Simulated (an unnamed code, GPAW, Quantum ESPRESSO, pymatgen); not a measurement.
# How much do settings and programs move the PBE cell of Cs2SnI6?, part 2 of 2

The experiment: a structure determination of Cs2SnI6 (doi:10.1021/ic401215x, 2013; from the Crystallography Open Database) gives coordinates of symmetry Fm-3m and, in the standard setting, a = 11.6276 Å, at 293 K. No second independent entry passed a screen for date, conditions and known doubts. An edge of 11.6416 Å at 300 K is reported in pmc:9919842. The calculations give a static lattice, without the thermal and zero-point expansion that the measured cell holds, so a cell somewhat smaller than measured can be the better one. Before PBE is judged against this, how far do numerical settings and the program move its result?

Plane-wave DFT relaxations.

So far. Step 5 (PBE, k-mesh 5×5×5): PBE, k-mesh 5×5×5: volume error +10.9 %, against +10.9 % for PBE; the edges move by 0.00 % at most. Step 6 (PBE, smearing 0.01 eV): PBE, smearing 0.01 eV: volume error +11.0 %, against +10.9 % for PBE; the edges move by 0.04 % at most.

## (7) PBE (QE, GBRV)

Level of this step: DFT, PBE, plane waves, GBRV 1.5 ultrasoft potentials, scalar-relativistic, no spin, cell and ions relaxed at zero pressure, no thermal or zero-point expansion (Quantum ESPRESSO).

PBE is run once more in Quantum ESPRESSO, as an independent check.

pw.in

```
&control
  calculation = 'vc-relax'
  pseudo_dir = './'
  outdir = './tmp'
  disk_io = 'none'
  tstress = .true.
  tprnfor = .true.
  forc_conv_thr = 3.89e-04
  etot_conv_thr = 1.0e-4
  nstep = 60
/
&system
  ibrav = 0
  nat = 9
  ntyp = 3
  ecutwfc = 40
  ecutrho = 240
  occupations = 'smearing'
  smearing = 'fd'
  degauss = 0.00367
/
&electrons
  conv_thr = 4.5e-08
  mixing_beta = 0.4
  electron_maxstep = 120
/
&ions
/
&cell
  press_conv_thr = 0.15
/
ATOMIC_SPECIES
  Cs 132.905 cs_pbe_v1.uspp.F.UPF
  Sn 118.710 sn_pbe_v1.4.uspp.F.UPF
  I 126.904 i_pbe_v1.uspp.F.UPF
CELL_PARAMETERS angstrom
  0.00000000 5.81380000 5.81380000
  5.81380000 0.00000000 5.81380000
  5.81380000 5.81380000 0.00000000
ATOMIC_POSITIONS crystal
  Cs 0.25000000 0.25000000 0.25000000
  Cs 0.75000000 0.75000000 0.75000000
  Sn 0.00000000 0.00000000 0.00000000
  I 0.75464000 0.24536000 0.24536000
  I 0.24536000 0.75464000 0.24536000
  I 0.24536000 0.75464000 0.75464000
  I 0.75464000 0.24536000 0.75464000
  I 0.24536000 0.24536000 0.75464000
  I 0.75464000 0.75464000 0.24536000
K_POINTS automatic
  4 4 4 0 0 0
```

Command:

```
> OMP_NUM_THREADS=1 mpirun -n 8 pw.x -nk 8 -in pw.in > pw.x.log
```

What it wrote:

```text
Program PWSCF v.7.5 starts

     This program is part of the open-source Quantum ESPRESSO suite
     for quantum simulation of materials; please cite
         "P. Giannozzi et al., J. Phys.:Condens. Matter 21 395502 (2009);
         "P. Giannozzi et al., J. Phys.:Condens. Matter 29 465901 (2017);
         "P. Giannozzi et al., J. Chem. Phys. 152 154105 (2020);
          URL
     in publications or presentations arising from this work. More details at

[...]
-0.00000000   0.00000092   0.00000000           -0.00        0.14        0.00
   0.00000000   0.00000000   0.00000092            0.00        0.00        0.14

     Message from routine punch:
     Nothing written, as per user request (disk_io='none')

     [... timings left out ...]
=------------------------------------------------------------------------------=
   JOB DONE.
=------------------------------------------------------------------------------=
[key lines of the parts left out:]
!    total energy              =    -679.88788061 Ry
the Fermi energy is     2.6720 ev
convergence has been achieved in  10 iterations
```

Conventional cell: a = 12.0176 Å (+3.35 %); volume 48.212 Å³ an atom.

PBE (QE, GBRV): volume error +10.4 %, against +10.9 % for PBE; the edges move by 0.14 % at most.

## (8) PBE (GPAW)

Another program, GPAW, with other potentials tests how much of the PBE result belongs to the implementation.

run.py

```python
from ase import Atoms
from ase.constraints import FixSymmetry
from ase.filters import FrechetCellFilter
from ase.optimize import BFGS
from ase.parallel import parprint
from gpaw import GPAW, PW, FermiDirac

atoms = Atoms(["Cs", "Cs", "Sn", "I", "I", "I", "I", "I", "I"],
              cell=[[0.0, 5.8138, 5.8138], [5.8138, 0.0, 5.8138], [5.8138, 5.8138, 0.0]],
              scaled_positions=[[0.25, 0.25, 0.25], [0.75, 0.75, 0.75], [0.0, 0.0, 0.0], [0.75464, 0.24536, 0.24536], [0.24536, 0.75464, 0.24536], [0.24536, 0.75464, 0.75464], [0.75464, 0.24536, 0.75464], [0.24536, 0.24536, 0.75464], [0.75464, 0.75464, 0.24536]],
              pbc=True)
atoms.calc = GPAW(mode=PW(700), xc="PBE", kpts={"size": (4, 4, 4), "gamma": True},
                  occupations=FermiDirac(0.05), convergence={"density": 1e-6}, maxiter=150, txt="gpaw.txt")
atoms.set_constraint(FixSymmetry(atoms))
opt = BFGS(FrechetCellFilter(atoms), trajectory="relax.traj")
done = opt.run(fmax=0.01, steps=60)
parprint("converged:", done)
parprint("cell:", atoms.cell.cellpar().round(5))
parprint("pressure (GPa): %.3f" % (-atoms.get_stress()[:3].mean() * 160.21766))
```

Command:

```
> OMP_NUM_THREADS=1 mpirun -n 8 gpaw python run.py > run.log
```

What it wrote:

```text
Step     Time          Energy          fmax
BFGS:    0 --:--:--      -22.898860        0.433666
BFGS:    1 --:--:--      -22.913293        0.405017
BFGS:    2 --:--:--      -22.978786        0.176045
[...]
BFGS:    8 --:--:--      -23.058113        0.052982
BFGS:    9 --:--:--      -23.059495        0.008857
converged: True
cell: [ 8.52478  8.52478  8.52478 60.      60.      60.     ]
pressure (GPa): -0.029
```

Conventional cell: a = 12.0559 Å (+3.68 %); volume 48.673 Å³ an atom.

PBE (GPAW): volume error +11.5 %, against +10.9 % for PBE; the edges move by 0.18 % at most.

## (9) Side by side

| run | Δa (%) | ΔV (%) | largest atom shift from the start (Å) | wall time |
| --- | --- | --- | --- | --- |
| PBE | +3.50 | +10.9 | 0.041 | 15 s |
| PBE, cutoff 300 eV | +3.46 | +10.7 | 0.040 | 15 s |
| PBE, cutoff 600 eV | +3.48 | +10.8 | 0.041 | 13 s |
| PBE, k-mesh 5×5×5 | +3.50 | +10.9 | 0.041 | 11 s |
| PBE, smearing 0.01 eV | +3.54 | +11.0 | 0.043 | 9 s |
| PBE (QE, GBRV) | +3.35 | +10.4 | 0.037 | – |
| PBE (GPAW) | +3.68 | +11.5 | 0.046 | – |

Shifts are changes of fractional coordinates times the final cell. The unnamed code times are on 8 threads of Arm Neoverse V2, shared host.

## (10) Outcome

| Quantity | Value |
| --- | --- |
| measured volume | 43.668 Å³ an atom |
| PBE, base settings | 48.410 Å³ an atom (+10.9 %) |
| range over the runs of the table | +10.4 to +11.5 % |

**Reading.** Among the runs of the table, settings and programs move the PBE volume by 0.6 points at most (PBE (GPAW)) and single edges by 0.19 %, against a volume error of +10.9 % in the base run. A denser mesh and a higher cutoff move no edge by more than 0.02 %. Across programs and their potentials the volume differs by -0.5 points (PBE (QE, GBRV)) and +0.6 points (PBE (GPAW)); their own cutoffs and meshes weren't tested, so this compares set-ups and not programs. Thermal and zero-point motion add to the measured volume, from a few tenths of a percent in stiff or open networks to a few percent in soft salts, soft metals and crystals of the lightest elements. A static lattice lacks it, so the fair target lies below the measured volume, by an amount that wasn't calculated. No run shown here has spin-orbit coupling, which can matter for elements this heavy. The series held 16 more runs that this account leaves out, of which 6 used unsound settings on purpose. Their results may lie outside the ranges given here.

[Logs are printed without paths, hosts, clocks, repeated set-up lines and the standing remarks that a program may print on its own settings, such as how far it seeks lower states.]

[Hosts, paths, dates, database ids (printed as entryN), source tags and the programs' standing remarks are cut or masked in the printed files.]

[Quantum ESPRESSO's closing line is left out.]
